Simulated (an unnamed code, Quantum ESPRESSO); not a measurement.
**AgI (F-43m): zone-centre phonons**

Wanted: the vibrations of AgI (F-43m) at Γ, by two programs.

Calculated with Quantum ESPRESSO 7.5; DFT PBE, scalar-relativistic, plane waves, PseudoDojo norm-conserving pseudopotentials.

This is a report of a sequence of runs, with most program output left out.

The database entry behind the starting cell differs from later determinations by our own check (about 0.3 % short), so it need not match the best structure at ambient conditions.

## Step 1: Starting point

The structure is cubic, space group F-43m (No. 216). The conventional cell has a = 6.473 Å, b = 6.473 Å, c = 6.473 Å, α = 90.00°, β = 90.00°, γ = 90.00°. Nearest to Ag lie 4 I at 2.80 Å. I has 4 Ag at 2.80 Å nearest. Farther neighbours and most contacts between anions are not listed.

## Step 2: A first look

Before anything dear is run, a loose run with smearing shows whether this is a metal and how far the cell is from rest.

probe.in

```
&CONTROL
  calculation = 'scf'
  prefix      = 'x'
  outdir      = './tmp'
  pseudo_dir  = './pseudo'
  tprnfor     = .true.
  tstress     = .true.
  verbosity   = 'high'
/
&SYSTEM
  ibrav       = 0
  nat         = 2
  ntyp        = 2
  ecutwfc     = 82.0
  occupations = 'smearing'
  smearing    = 'gaussian'
  degauss     = 0.01
/
&ELECTRONS
  conv_thr         = 1.0d-07
  mixing_beta      = 0.7
  electron_maxstep = 100
/
ATOMIC_SPECIES
 Ag    107.8682  Ag.upf
 I     126.9045  I.upf
CELL_PARAMETERS angstrom
    -3.236500000    0.000000000    3.236500000
     0.000000000    3.236500000    3.236500000
    -3.236500000    3.236500000    0.000000000
ATOMIC_POSITIONS crystal
 Ag     0.000000000   0.000000000   0.000000000
 I      0.250000000   0.250000000   0.250000000
K_POINTS automatic
 6 6 6 0 0 0
```

On the command line:

```
> OMP_NUM_THREADS=1 mpirun -n 4 pw.x -nk 4 -in probe.in > probe.out
```

On 4 MPI ranks of Arm Neoverse V2, shared host.

This step gave:

```
volume per atom   : 33.90 Å³
pressure          : 2.013 GPa
gap on the k-mesh : 1.333 eV
```

A gap of 1.3 eV opens on this mesh, so the crystal is taken as an insulator; the start stands at 2.0 GPa.

## Step 3: Relaxing the cell and atoms

Frequencies change by per cents with a per cent of volume, so the structure is first brought to rest at this level of theory.

relax.in

```
&CONTROL
  calculation   = 'vc-relax'
  prefix        = 'x'
  outdir        = './tmp'
  pseudo_dir    = './pseudo'
  tprnfor       = .true.
  tstress       = .true.
  forc_conv_thr = 2.0d-05
  etot_conv_thr = 1.0d-07
  nstep         = 40
/
&SYSTEM
  ibrav       = 0
  nat         = 2
  ntyp        = 2
  ecutwfc     = 82.0
  occupations = 'fixed'
  nbnd        = 15
/
&ELECTRONS
  conv_thr         = 1.0d-11
  mixing_beta      = 0.7
  electron_maxstep = 100
/
&IONS
/
&CELL
  press_conv_thr = 0.1
/
ATOMIC_SPECIES
 Ag    107.8682  Ag.upf
 I     126.9045  I.upf
CELL_PARAMETERS angstrom
    -3.236500000    0.000000000    3.236500000
     0.000000000    3.236500000    3.236500000
    -3.236500000    3.236500000    0.000000000
ATOMIC_POSITIONS crystal
 Ag     0.000000000   0.000000000   0.000000000
 I      0.250000000   0.250000000   0.250000000
K_POINTS automatic
 6 6 6 0 0 0
```

On the command line:

```
> OMP_NUM_THREADS=1 mpirun -n 4 pw.x -nk 4 -in relax.in > relax.out
```

Relaxation path:

```tsv
step	energy less that of the first step (eV)	largest force (eV/Å)	pressure (GPa)	volume (Å³)
1	0.0000	0.0000	2.06	67.80
2	-0.0083	0.0000	1.67	68.52
3	-0.0156	0.0000	1.27	69.31
4	-0.0229	0.0000	0.70	70.51
5	-0.0265	0.0000	0.05	72.06
6	-0.0265	0.0000	0.00	72.17
7	-0.0265	0.0000	0.00	72.17
8	-0.0289	0.0000	0.09	72.17
```

```tsv
conventional cell, symmetrised	before	after	change
a (Å)	6.473	6.609	+2.1 %
b (Å)	6.473	6.609	+2.1 %
c (Å)	6.473	6.609	+2.1 %
volume (Å³/atom)	33.90	36.08	+6.4 %
```

Final coordinates:

```xyz
2
Lattice="-3.3045 0.0000 3.3045 0.0000 3.3045 3.3045 -3.3045 3.3045 0.0000" Properties=species:S:1:pos:R:3 pbc="T T T"
Ag    0.0000    0.0000    0.0000
I    -1.6523    1.6523    1.6523
```

The last row of the table of steps is pw.x's closing run on a basis chosen anew for the final cell, so its energy can jump.

Numbers from this step:

```yaml
volume_per_atom: 36.08 Å³
pressure: 0.08700 GPa
gap_on_the_k_mesh: 1.337 eV
```

The volume changes by +6.4 % from the cell with which this run began.

## Step 4: Self-consistent run for the response

Perturbation theory inherits every error of the wavefunctions, so the threshold is set near the limit of the arithmetic. With a gap, occupations are fixed, which also allows the response to an electric field.

scf.in

```
&CONTROL
  calculation = 'scf'
  prefix      = 'x'
  outdir      = './tmp'
  pseudo_dir  = './pseudo'
  tprnfor     = .true.
  tstress     = .true.
/
&SYSTEM
  ibrav       = 0
  nat         = 2
  ntyp        = 2
  ecutwfc     = 82.0
  occupations = 'fixed'
  nbnd        = 15
/
&ELECTRONS
  conv_thr         = 1.0d-12
  mixing_beta      = 0.7
  electron_maxstep = 100
/
ATOMIC_SPECIES
 Ag    107.8682  Ag.upf
 I     126.9045  I.upf
CELL_PARAMETERS angstrom
    -3.304510593    0.000000000    3.304510593
     0.000000000    3.304510593    3.304510593
    -3.304510593    3.304510593    0.000000000
ATOMIC_POSITIONS crystal
 Ag     0.000000000   0.000000000   0.000000000
 I      0.250000000   0.250000000   0.250000000
K_POINTS automatic
 6 6 6 0 0 0
```

On the command line:

```
> OMP_NUM_THREADS=1 mpirun -n 4 pw.x -nk 4 -in scf.in > scf.out
```

Hardware: 4 MPI ranks.

The cell stands at 0.087 GPa, close enough for phonons.

## Step 5: Linear response at Γ

At q = 0 one unit cell holds all displacements; symmetry groups them into irreducible representations that are solved one by one. The response to a field gives ε∞ and the Born charges, which polar modes need.

ph.in

```
phonons
&INPUTPH
  prefix = 'x'
  outdir = './tmp'
  fildyn = 'g.dyn'
  tr2_ph = 1.0d-18
  epsil  = .true.
/
0.000000000 0.000000000 0.000000000
```

On the command line:

```
> OMP_NUM_THREADS=1 mpirun -n 4 ph.x -nk 4 -in ph.in > ph.out
```

This step gave:

```yaml
miss_of_the_charge_sum_rule: 0.03662 e
largest_acoustic_frequency_at_the_zone_centre_before_the_sum_rule: -1.96 cm⁻¹
highest_optical_zone_centre_mode_no_lo_to_term: 90.51 cm⁻¹
lowest_optical_zone_centre_mode: 90.51 cm⁻¹
mean_high_frequency_dielectric_constant: 5.555
largest_born_charge_in_size_third_of_the_trace: 1.338 e
```

Born charge (rows field, columns displacement), before the sum rule (e), principal values of the symmetric part by kind of site:

```tsv
atom	atoms with these values	low	middle	high	mean
Ag1	1	1.30	1.30	1.30	1.30
I2	1	-1.34	-1.34	-1.34	-1.34
```

In full for I2:

```
-1.34  0.00  0.00
 0.00 -1.34  0.00
 0.00  0.00 -1.34
```

High-frequency dielectric tensor:

```
5.55 0.00 0.00
0.00 5.55 0.00
0.00 0.00 5.55
```

The acoustic modes at Γ come out as far as 2.0 cm⁻¹ from zero, where they should vanish, a small numerical error; the Born charges miss their sum rule by 0.037 e, which is fair.

## Step 6: Modes with the sum rule

A rigid shift of the crystal must cost nothing, but grids and finite bases break this; the acoustic sum rule is imposed before the matrix is diagonalised again. With Born charges the intensities follow, and the static dielectric tensor.

dynmat.in

```
&INPUT
  fildyn = 'g.dyn'
  asr    = 'simple'
  fileig = 'dynmat.eig'
  lperm  = .true.
/
```

On the command line:

```
> dynmat.x -in dynmat.in > dynmat.out
```

This step gave:

```yaml
highest_optical_zone_centre_mode_no_lo_to_term: 90.53 cm⁻¹
lowest_optical_zone_centre_mode: 90.53 cm⁻¹
mean_static_dielectric_constant: 8.041
```

Unit eigenvectors of the mass-weighted matrix after the sum rule; no LO-TO term. The modes at Γ (shares of kinetic energy by element, %):

```tsv
mode	frequency (cm⁻¹)	symmetry	Ag %	I %
1	0.0	acoustic	46	54
2	0.0	acoustic	46	54
3	0.0	acoustic	46	54
4	90.5	T2	54	46
5	90.5	T2	54	46
6	90.5	T2	54	46
```

Displacements in mode 5 (90.5 cm⁻¹), the largest set to 1:
```
Ag1  0.00  0.00  1.00
I2   0.00  0.00 -0.85
```

Degenerate modes summed, no LO-TO term. Infrared lines, with heights relative to the strongest:

```tsv
position (cm⁻¹)	lines merged	label	IR intensity, relative
91	3	T2	100
```

Static dielectric tensor (ions relaxed, fixed cell):

```
8.04 0.00 0.00
0.00 8.04 0.00
0.00 0.00 8.04
```

The rule moves no optical mode by more than 0.1 cm⁻¹.

## Step 7: Sum rules set otherwise (asr no)

Without the rule the raw error of the acoustic modes shows.

dynmat.in

```
&INPUT
  fildyn = 'g.dyn'
  asr    = 'no'
  fileig = 'dynmat.eig'
  lperm  = .true.
/
```

On the command line:

```
> dynmat.x -in dynmat.in > dynmat.out
```

This step gave:

```yaml
highest_optical_zone_centre_mode_no_lo_to_term: 90.51 cm⁻¹
lowest_optical_zone_centre_mode: 90.51 cm⁻¹
mean_static_dielectric_constant: 8.037
```

Zone-centre frequencies as printed; negative means imaginary. Modes:

```tsv
mode	frequency (cm⁻¹)
1	-1.96
2	-1.96
3	-1.96
4	90.51
5	90.51
6	90.51
```

Against the first rule no mode moves by more than 2.0 cm⁻¹.

## Step 8: Sum rules set otherwise: a sum rule for molecules or wires on a crystal

This rule also removes rotations, which suits wires and not a crystal; it is tried to see the harm.

dynmat.in

```
&INPUT
  fildyn = 'g.dyn'
  asr    = 'one-dim'
  fileig = 'dynmat.eig'
  lperm  = .true.
/
```

On the command line:

```
> dynmat.x -in dynmat.in > dynmat.out
```

The program raised no error, yet the settings are not those of a careful run.

The fault: a sum rule for molecules or wires on a crystal; 1 optical mode is projected out to zero frequency, as if it were a rotation, and the static dielectric tensor is spoilt.

For a crystal the rule has to be 'simple' or 'crystal'.

Zone-centre frequencies as printed; negative means imaginary. Modes:

```tsv
mode	frequency (cm⁻¹)
1	0
2	0
3	0
4	0
5	90.51
6	90.51
```

## Step 9: Modes along a direction of q (1 0 0)

A longitudinal polar mode sets up a macroscopic field that stiffens it; the term hangs on the direction from which q goes to zero.

dynmat.in

```
&INPUT
  fildyn = 'g.dyn'
  asr    = 'simple'
  fileig = 'dynmat.eig'
  q(1)   = 1.0
  q(2)   = 0.0
  q(3)   = 0.0
/
```

On the command line:

```
> dynmat.x -in dynmat.in > dynmat.out
```

Hardware: 1 thread.

Read from the output:

```yaml
highest_mode_moved_by_the_lo_to_term: 108.9 cm⁻¹
```

Zone-centre frequencies as printed; negative means imaginary. Modes:

```tsv
mode	frequency (cm⁻¹)
1	0
2	0
3	0
4	90.53
5	90.53
6	108.9
```

The field moves one mode, from 90 to 109 cm⁻¹; the others stay.

## Step 10: Cross-check with the unnamed code

The same cell goes through another code, with its own cutoff. It uses its own PAW datasets, so the potentials differ. Its k mesh is centred on Γ.

This step: DFT PBE, scalar-relativistic, plane waves, PAW (unnamed code).

input.yaml

```yaml
crystal:
  lattice:
    - [-3.304510593, 0.0, 3.304510593]
    - [0.0, 3.304510593, 3.304510593]
    - [-3.304510593, 3.304510593, 0.0]
  atoms:
    - { symbol: Ag, position: [0.0, 0.0, 0.0] }
    - { symbol: I, position: [0.25, 0.25, 0.25] }
kpoints:
  mp_grid: { grid: [6, 6, 6] }
hamiltonian:
  xc: pbe
scf:
  occupations: { method: fixed }
output:
  eigenvalues: true
phonons:
  method: dfpt
  dielectric: true
  rigid_motions: translations
```

On the command line:

```
> dft run input.yaml --threads 4 --pin off --max-ram 8192MiB --backend cpu --events-out ev --progress --plain --runs-dir out
```

The job ended after 16 s (4 threads; peak memory 0.59 GiB; 58 s of CPU time).

Read from the output:

| Item | Value |
| --- | --- |
| gap on the k-mesh | 1.342 eV |
| sum-rule residual before enforcement | 2.01e-4 eV/Å² |
| miss of the charge sum rule | 7.55e-4 e |
| estimated error of the dielectric tensor | 0.01416 |
| estimated error of the Born charges | 0.01993 e |
| highest optical zone-centre mode (no LO-TO term) | 92.06 cm⁻¹ |
| lowest optical zone-centre mode | 92.06 cm⁻¹ |
| mean high-frequency dielectric constant | 5.142 |
| largest Born charge in size (third of the trace) | 1.278 e |
| mean static dielectric constant | 7.395 |
| highest mode moved by the LO-TO term | 110.4 cm⁻¹ |

Transverse modes. Lines of the infrared spectrum (strongest = 100):

```tsv
position (cm⁻¹)	label	IR intensity ((D/Å)²/amu), degenerate modes summed, relative
92	T2	100
```

The log warns that the force constants on this k mesh are to be taken as unconverged.

## Step 11: The two compared: QE PseudoDojo and the unnamed code, PAW

Numbers from this step:

| Property | Result |
| --- | --- |
| root-mean-square difference | 1.53 cm⁻¹ |
| largest difference | 1.53 cm⁻¹ |

Frequencies side by side, by row:

```tsv
q (reciprocal lattice)	mode	QE PseudoDojo (cm⁻¹)	unnamed code, PAW (cm⁻¹)
0 0 0	1	0	0
0 0 0	2	0	0
0 0 0	3	0	0
0 0 0	4	90.53	92.06
0 0 0	5	90.53	92.06
0 0 0	6	90.53	92.06
```

The two runs side by side. Further quantities:

```tsv
quantity	QE PseudoDojo	unnamed code, PAW
mean ε∞	5.555	5.142
largest Born charge in size (e; the first before, the second after the charge sum rule)	1.338	1.278
```

At the zone centre the largest difference (acoustic modes at Γ apart) is 2 % of the highest mode; ε∞ differs by 8.0 %.

## Step 12: What came out

| Item | Value |
| --- | --- |
| space group after relaxation | F-43m |
| volume per atom | 36.1 Å³ |
| gap on the k-mesh | 1.34 eV |
| highest optical zone-centre mode (no LO-TO term) | 90.5 cm⁻¹ |
| highest mode moved by the LO-TO term (probably not converged in the k mesh) | 108.9 cm⁻¹ |
| mean high-frequency dielectric constant (probably not converged in the k mesh) | 5.55 |
| largest Born charge in size (third of the trace) (probably not converged in the k mesh) | 1.34 e |
| mean static dielectric constant (probably not converged in the k mesh) | 8.04 |
| imaginary optical modes at the zone centre (no q mesh in this session) | none |
| largest difference from the unnamed code, PAW | 1.53 cm⁻¹ |

**Reading.** At the PBE level the optical modes of AgI (F-43m) at the zone centre (no LO-TO term) lie at 91 cm⁻¹. Along the directions run, the highest mode that the macroscopic field moves lies at 109 cm⁻¹. Lattice motion raises the mean dielectric constant from 5.555 to 8.041. ε∞, the Born charges and what follows from them are probably not converged in the k mesh. The Lyddane-Sachs-Teller relation holds: (ωLO/ωTO)² is 1.45 and ε₀/ε∞ is 1.45. QE PseudoDojo and the unnamed code, PAW differ by 1.5 cm⁻¹ in the root mean square and by 1.5 cm⁻¹ at most, 1.7 % of the highest mode compared (acoustic modes at Γ left out); the two use different potentials, and the cell was not relaxed for the second set. The mean ε∞ is 5.555 against 5.142, and the potentials differ. These are harmonic frequencies at zero temperature: anharmonic shifts and linewidths and thermal expansion are left out. Spin-orbit coupling is left out, which can matter for the heavy elements here. The unnamed code's log warns that force constants on this k mesh are to be taken as unconverged, an error that the frequencies of both programs share.

[Host names and launcher messages were left out of these logs when they were recorded.]

[Logs are printed without paths, hosts, clocks, repeated set-up lines and the standing remarks that a program may print on its own settings, such as how far it seeks lower states.]

[Hosts, paths, dates, database ids (printed as entryN), source tags and the programs' standing remarks are cut or masked in the printed files.]
